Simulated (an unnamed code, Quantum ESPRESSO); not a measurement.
# Be2B (Fm-3m): zone-centre phonons, part 2 of 2

Which modes does Be2B (Fm-3m) have at the zone centre?

Quantum ESPRESSO 7.5; DFT LDA, scalar-relativistic, plane waves, JTH PAW pseudopotentials.

So far. Step 5 (Linear response at Γ): The acoustic modes at Γ come out as far as 2.3 cm⁻¹ from zero, where they should vanish, a small numerical error. The relaxed cell has a = 4.503 Å (conventional setting).

## (6) Zone-centre analysis

A rigid shift of the crystal must cost nothing, but grids and finite bases break this; the acoustic sum rule is imposed before the matrix is diagonalised again.

The input, dynmat.in:

```
 &input
    fildyn='g.dyn',
    asr='simple',
    fileig='dynmat.eig',
 /
```

Run with:

```bash
> dynmat.x -in dynmat.in > dynmat.out
```

Numbers of over 12 decimals in the logs are rounded to 6 here.

Log:

```text
[banner, memory and clock lines left out]
Program DYNMAT v.7.5

     Reading Dynamical Matrix from file g.dyn
     ...Force constants read
     ...epsilon and Z* not read (not found on file)
     A direction for q was not specified:TO-LO splitting will be absent

     Polarizability (A^3 units)
     multiply by 1.000000 for Clausius-Mossotti correction
         0.000000    0.000000    0.000000
         0.000000    0.000000    0.000000
         0.000000    0.000000    0.000000

     IR activities are in (D/A)^2/amu units

# mode   [cm-1]    [THz]      IR
    1     -0.00   -0.0000    0.0000
    2     -0.00   -0.0000    0.0000
    3      0.00    0.0000    0.0000
    4    520.29   15.5978    0.0000
    5    520.29   15.5978    0.0000
    6    520.29   15.5978    0.0000
    7    732.41   21.9572    0.0000
    8    732.41   21.9572    0.0000
    9    732.41   21.9572    0.0000

cm-1]
[end of the log left out, with the tail of the file of modes that dynmat.x writes under the same name]
```

Unit eigenvectors of the mass-weighted matrix after the sum rule; no LO-TO term. Modes at Γ, with each element's share of the kinetic energy:

| mode | frequency (cm⁻¹) | symmetry | Be % | B % |
| --- | --- | --- | --- | --- |
| 1 | 0.0 | acoustic | 63 | 37 |
| 2 | 0.0 | acoustic | 63 | 37 |
| 3 | 0.0 | acoustic | 63 | 37 |
| 4 | 520.3 | T2g | 100 | 0 |
| 5 | 520.3 | T2g | 100 | 0 |
| 6 | 520.3 | T2g | 100 | 0 |
| 7 | 732.4 | T1u | 37 | 63 |
| 8 | 732.4 | T1u | 37 | 63 |
| 9 | 732.4 | T1u | 37 | 63 |

Displacements in mode 5 (520.3 cm⁻¹), the largest set to 1:
```
Be1  0.00  0.00  1.00
Be2  0.00  0.00 -1.00
B3   0.00  0.00  0.00
```

Displacements in mode 9 (732.4 cm⁻¹), the largest set to 1:
```
Be1  0.00  0.00 -0.60
Be2  0.00  0.00 -0.60
B3   0.00  0.00  1.00
```

The rule moves no optical mode by more than 0.1 cm⁻¹.

## (7) Sum rules set otherwise (asr crystal)

The rule can be imposed in more than one way; the choices should agree where the raw error is small.

The input, dynmat.in:

```
 &input
    fildyn='g.dyn',
    asr='crystal',
    fileig='dynmat.eig',
 /
```

Run with:

```bash
> dynmat.x -in dynmat.in > dynmat.out
```

Log:

```text
[banner, memory and clock lines left out]
Program DYNMAT v.7.5

     Reading Dynamical Matrix from file g.dyn
     ...Force constants read
     ...epsilon and Z* not read (not found on file)
     Acoustic Sum Rule: || Z*(ASR) - Z*(orig)|| =    0.000000E+00
     Acoustic Sum Rule: ||dyn(ASR) - dyn(orig)||=    6.823841E-06
     A direction for q was not specified:TO-LO splitting will be absent

     Polarizability (A^3 units)
     multiply by 1.000000 for Clausius-Mossotti correction
         0.000000    0.000000    0.000000
         0.000000    0.000000    0.000000
         0.000000    0.000000    0.000000

     IR activities are in (D/A)^2/amu units

# mode   [cm-1]    [THz]      IR
    1     -0.00   -0.0000    0.0000
    2      0.00    0.0000    0.0000
    3      0.00    0.0000    0.0000
    4    520.29   15.5980    0.0000
    5    520.29   15.5980    0.0000
    6    520.29   15.5980    0.0000
    7    732.42   21.9573    0.0000
    8    732.42   21.9573    0.0000
    9    732.42   21.9573    0.0000

[end of the log left out, with the tail of the file of modes that dynmat.x writes under the same name]
```

Zone-centre frequencies as printed; negative means imaginary. Modes:

| mode | frequency (cm⁻¹) |
| --- | --- |
| 1 | 0 |
| 2 | 0 |
| 3 | 0 |
| 4 | 520.3 |
| 5 | 520.3 |
| 6 | 520.3 |
| 7 | 732.4 |
| 8 | 732.4 |
| 9 | 732.4 |

Against the first rule no mode moves by more than 0.1 cm⁻¹.

## (8) Sum rules set otherwise (asr no)

Without the rule the raw error of the acoustic modes shows.

The input, dynmat.in:

```
 &input
    fildyn='g.dyn',
    asr='no',
    fileig='dynmat.eig',
 /
```

Run with:

```bash
> dynmat.x -in dynmat.in > dynmat.out
```

Log:

```text
[banner, memory and clock lines left out]
Program DYNMAT v.7.5

     Reading Dynamical Matrix from file g.dyn
     ...Force constants read
     ...epsilon and Z* not read (not found on file)
     A direction for q was not specified:TO-LO splitting will be absent

     Polarizability (A^3 units)
     multiply by 1.000000 for Clausius-Mossotti correction
         0.000000    0.000000    0.000000
         0.000000    0.000000    0.000000
         0.000000    0.000000    0.000000

     IR activities are in (D/A)^2/amu units

# mode   [cm-1]    [THz]      IR
    1      2.29    0.0685    0.0000
    2      2.29    0.0685    0.0000
    3      2.29    0.0685    0.0000
    4    520.29   15.5980    0.0000
    5    520.29   15.5980    0.0000
    6    520.29   15.5980    0.0000
    7    732.42   21.9573    0.0000
    8    732.42   21.9573    0.0000
    9    732.42   21.9573    0.0000

cm-1]
[end of the log left out, with the tail of the file of modes that dynmat.x writes under the same name]
```

Zone-centre frequencies as printed; negative means imaginary. Modes:

| mode | frequency (cm⁻¹) |
| --- | --- |
| 1 | 2.29 |
| 2 | 2.29 |
| 3 | 2.29 |
| 4 | 520.3 |
| 5 | 520.3 |
| 6 | 520.3 |
| 7 | 732.4 |
| 8 | 732.4 |
| 9 | 732.4 |

Against the first rule no mode moves by more than 2.3 cm⁻¹.

## (9) Cross-check with the unnamed code

The same cell goes through another code, with its own cutoff. The potentials differ. Its k mesh is centred on Γ.

This step: DFT LDA, scalar-relativistic, plane waves, PAW (unnamed code).

The input, input.yaml:

```yaml
crystal:
  lattice:
    - [-2.251705646, 0.0, 2.251705646]
    - [0.0, 2.251705646, 2.251705646]
    - [-2.251705646, 2.251705646, 0.0]
  atoms:
    - { symbol: Be, position: [0.75, 0.75, 0.75] }
    - { symbol: Be, position: [0.25, 0.25, 0.25] }
    - { symbol: B, position: [0.0, 0.0, 0.0] }
kpoints:
  mp_grid: { grid: [12, 12, 12] }
hamiltonian:
  xc: lda
scf:
  occupations: { method: cold, width: 0.27211 }
output:
  eigenvalues: true
phonons:
  method: dfpt
```

Run with:

```bash
> dft run input.yaml --threads 4 --pin off --max-ram 8192MiB --backend cpu --events-out ev --progress --plain --runs-dir out
```

Log:

```text
zone centre: on kpoints.mp_grid the ground state, and the responses unless they are solved on pairs of k-points, stand on 163 of the mesh's 1728 k-points, reduced under 8 symmetry operations, with k and −k counted as one. Each operation leaves every solved displacement unchanged or reverses it
Engine: dft, aarch64-unknown-linux-gnu
Pseudopotentials: kind: paw
Pseudopotential: Be, paw, valence charge 2, recommended cutoff 420 eV (normal), Be.paw
Pseudopotential: B, paw, valence charge 3, recommended cutoff 420 eV (normal), B.paw
Functional definition: SPW92
  exchange = slater_x
  correlation = pw_c
Crystal: 3 atoms, lattice volume = 22.833 Å³
Basis set: ecut = 420 eV, 459 PW (Γ), exchange–correlation on 48×48×48 points (8 copies of the dense FFT grid, shifted against one another)
Bands: 8, of which v1, the nominal top of the filled ones, is band 4 counted from 1 (3 counted from 0)
Symmetry: 48 space group operations
k-points: 163 of 1728 (irreducible under 8 space group operations, time reversal used)
Non-local potential: Be, projectors of the file, l = 0: 2, l = 1: 2, l = 2: 1
Non-local potential: B, projectors of the file, l = 0: 2, l = 1: 2, l = 2: 1
PAW form: soft (Blöchl's): semilocal exchange-correlation on the pseudo side does not see the compensation charge
PAW frozen core: Be, regenerated for the run's functional, and the local potential with it (the file was generated under x = pbe(κ = 0.804, μ = 0.219515), c = pbe(β = 0.066725))
PAW frozen core: B, regenerated for the run's functional, and the local potential with it (the file was generated under x = pbe(κ = 0.804, μ = 0.219515), c = pbe(β = 0.066725))
PAW one-centre angular grid: Be, 110 points (default); XC on 64 Gauss nodes
PAW one-centre angular grid: B, 110 points (default); XC on 64 Gauss nodes
Initial density: superposition of atomic densities (neutral atoms: chi_scale 0, normalization atom), corrected by the library's trained network
Initial wavefunctions: pseudopotential atomic-orbital guess
Functional: x = slater, c = lda
SCF iter   1: F=—  HF=-326.107049 eV  |F-HF|=—  |Δ(HF+E_count)|=         —  Δρ=3.68e-3  dr2=3.22e-3  ethr=1.77e-3  ⟨swp⟩=5.0  Hψ=9157  notcnv=0
preconditioner: auto → none  [metal: Δε(μ)=0.080 eV  Ē_g=12.227 eV  σ=0.272 eV  W_gap=0.19  n_scr=0 (ndim 8)  ℏωp=20.6 eV  f_vac=0.000  D(μ)=0.77/eV (n_scr^D=8)]
SCF iter   2: F=—  HF=-326.105916 eV  |F-HF|=—  |Δ(HF+E_count)|=   1.13e-3  S|Δr|=    0.00e0  Δρ=1.37e-3  dr2=2.20e-4  ethr=4.60e-5  ⟨swp⟩=1.0  Hψ=2608  notcnv=0
SCF iter   3: F=—  HF=-326.105817 eV  |F-HF|=—  |Δ(HF+E_count)|=   9.87e-5  S|Δr|=    0.00e0  Δρ=4.53e-4  dr2=2.40e-5  ethr=3.14e-6  ⟨swp⟩=1.0  Hψ=1278  notcnv=0
SCF iter   4: F=—  HF=-326.105805 eV  |F-HF|=—  |Δ(HF+E_count)|=   1.22e-5  S|Δr|=    0.00e0  Δρ=5.51e-6  dr2=2.22e-9  ethr=3.42e-7  ⟨swp⟩=1.0  Hψ=1278  notcnv=0
SCF iter   5: F=—  HF=-326.105805 eV  |F-HF|=—  |Δ(HF+E_count)|=   2.46e-7  S|Δr|=    0.00e0  Δρ=1.55e-6  dr2=1.74e-10  ethr=3.18e-11  ⟨swp⟩=2.3  Hψ=1926  notcnv=0
SCF iter   6: F=-326.105805 eV  HF=-326.105805 eV  |F-HF|=9.09e-13  |Δ(HF+E_count)|=  5.30e-11  S|Δr|=    0.00e0  Δρ=1.41e-7  dr2=2.12e-12  ethr=1.00e-12  ⟨swp⟩=3.8  Hψ=5310  notcnv=0
SCF 1 converged in 6 iterations: F = -326.105805 eV  dr2 = 2.12e-12
  greatest PAW one-centre occupation: 0.536 electrons in one spin orbital (limit 2), on the B atom at site 2 (counted from 0), in its partial waves of l = 0
DFPT response loops at Γ: preconditioner auto → Kerker (q_TF=auto, 2.240 Å⁻¹) (partly filled bands, converged f_vac=0.000); β = 1.00, the filter's whole step (`scf.mixing.beta` (0.50) is not read by the response loops under this deck's `scf.mixing.preconditioner`; to damp them name `kerker` or `kerker_dos`, under which they read `scf.mixing.beta`, and type it under 1.00, their step now; both keys bind the ground state too); Broyden in place of MSR1
SCF converged after 6 iterations
Stability not checked: this state was not tested for a lower state beside it, because cold or Methfessel-Paxton smearing, or corrected tetrahedra, fill the levels in a way that the test cannot read (fill_not_monotonic; see scf.lower_state_search)
Free energy (F): -326.105805 eV
Harris-Foulkes:  -326.105805 eV  (|F-HF|=9.09e-13)
Internal energy: -326.105789 eV  (E = F + TS)
E sigma→0 (E₀):  -326.105800 eV
Entropy (-TS):   -0.000016 eV (-0.005 meV/atom)
Fermi energy:    7.065492 eV
--- Per-component energies (eV) ---
  E_band       = 18.515360
  E_kinetic    = 92.300490
  E_local      = -24.165914  (includes V_loc(G=0)·N_el)
  E_nonlocal   = 22.395893
  E_hartree    = 7.448747
  E_xc         = -71.792052
  E_vxc        = -80.426573  (∫ρ·V_xc dr)
  E_paw        = -183.080714  (= ΣΔE_a)
  E_vpaw       = -6.486029  (= ΣTr[D̂ρ^β])
  E_aug_tail   = -0.000004  (compensation charges beyond the density's cutoff)
  E_ewald      = -169.318644
  E_core_change = 0.106409  (= ΣΔE_core)
  E_smearing   = -0.000016  (= −TS)
  E_closure    = 0.000000  (closes the sum)
  Σ components = -326.105805   (vs F -326.105805, Δ=0.00e0)
--- Band table (eV; the first three rows and the last of 163) ---
  k-point 0: bands = ["-4.3621", "9.9480", "9.9480", "9.9480", "11.6279", "11.6279", "11.6279", "18.5553"]
  k-point 1: bands = ["-4.2514", "8.6049", "9.5297", "9.5297", "12.1299", "12.1299", "12.7667", "18.3630"]
  k-point 2: bands = ["-3.9201", "6.6380", "8.8743", "8.8743", "12.8883", "12.8883", "14.1412", "18.1625"]
  k-point 162: bands = ["-0.0858", "2.2570", "4.4670", "4.4670", "10.7033", "12.8194", "22.4476", "22.4476"]
--- Phonons (Γ-DFPT): 2 representative perturbations + reference, on 163 of 1728 k-points (Σ response iterations 5) ---
  k mesh reduced under 8 symmetry operations, with k and −k counted as one. Each operation leaves every solved displacement unchanged or reverses it
  ASR residual: 8.501e-5 → 0.000e0 eV/Å²; symmetrization residual: 1.194e-8 eV/Å²
  ASR residual per site (eV/Å²): 2.13e-5 2.13e-5 8.50e-5
  Γ frequencies (cm⁻¹): 0.00 0.00 0.00 516.86 516.86 516.86 729.50 729.50 729.50
  non-analytic LO–TO correction: not included (Born effective charges unavailable; polar crystals: no LO–TO splitting at Γ)
```

It took 1.8 s on 4 threads; peak memory 0.37 GiB.

This step gave:

| Property | Result |
| --- | --- |
| sum-rule residual before enforcement | 8.50e-5 eV/Å² |
| highest optical zone-centre mode (no LO-TO term) | 729.5 cm⁻¹ |
| lowest optical zone-centre mode | 516.9 cm⁻¹ |

## (10) Side by side: QE JTH and the unnamed code, PAW

Worked out from the results:

```
root-mean-square difference : 3.16 cm⁻¹
largest difference          : 3.4 cm⁻¹
```

Optical modes, paired by symmetry label. Frequencies side by side, by row:

| q (reciprocal lattice) | mode | QE JTH (cm⁻¹) | unnamed code, PAW (cm⁻¹) |
| --- | --- | --- | --- |
| 0 0 0 | 4 | 520.3 | 516.9 |
| 0 0 0 | 5 | 520.3 | 516.9 |
| 0 0 0 | 6 | 520.3 | 516.9 |
| 0 0 0 | 7 | 732.4 | 729.5 |
| 0 0 0 | 8 | 732.4 | 729.5 |
| 0 0 0 | 9 | 732.4 | 729.5 |

At the zone centre the largest difference (acoustic modes at Γ apart) is 0.5 % of the highest mode.

## (11) What came out

* space group after relaxation: Fm-3m
* volume per atom: 7.61 Å³
* highest optical zone-centre mode (no LO-TO term): 732.4 cm⁻¹
* lowest optical zone-centre mode: 520.3 cm⁻¹
* imaginary optical modes at the zone centre (no q mesh in this session): none
* largest difference from the unnamed code, PAW: 3.4 cm⁻¹

At the LDA level the optical modes of Be2B (Fm-3m) at the zone centre run from 520 to 732 cm⁻¹. Of the 6 optical modes, 3 are Raman active alone and 3 are infrared active alone; inversion symmetry keeps the two sets apart. QE JTH and the unnamed code, PAW differ by 3.2 cm⁻¹ in the root mean square and by 3.4 cm⁻¹ at most, 0.5 % of the highest mode compared (acoustic modes at Γ left out); the two use different potentials, and the cell was not relaxed for the second set. These are harmonic frequencies at zero temperature: anharmonic shifts and linewidths and thermal expansion are left out. In a metal the frequencies hang on the k mesh and the smearing, most of all near Kohn anomalies. The runs are without spin polarisation, although the cell has an odd electron count or an open d or f shell, so a magnetic state was not tested.

[Host names and launcher messages were left out of these logs when they were recorded.]

[Logs are printed without paths, hosts, clocks, repeated set-up lines and the standing remarks that a program may print on its own settings, such as how far it seeks lower states.]

[Hosts, paths, dates, database ids (printed as entryN), source tags and the programs' standing remarks are cut or masked in the printed files.]
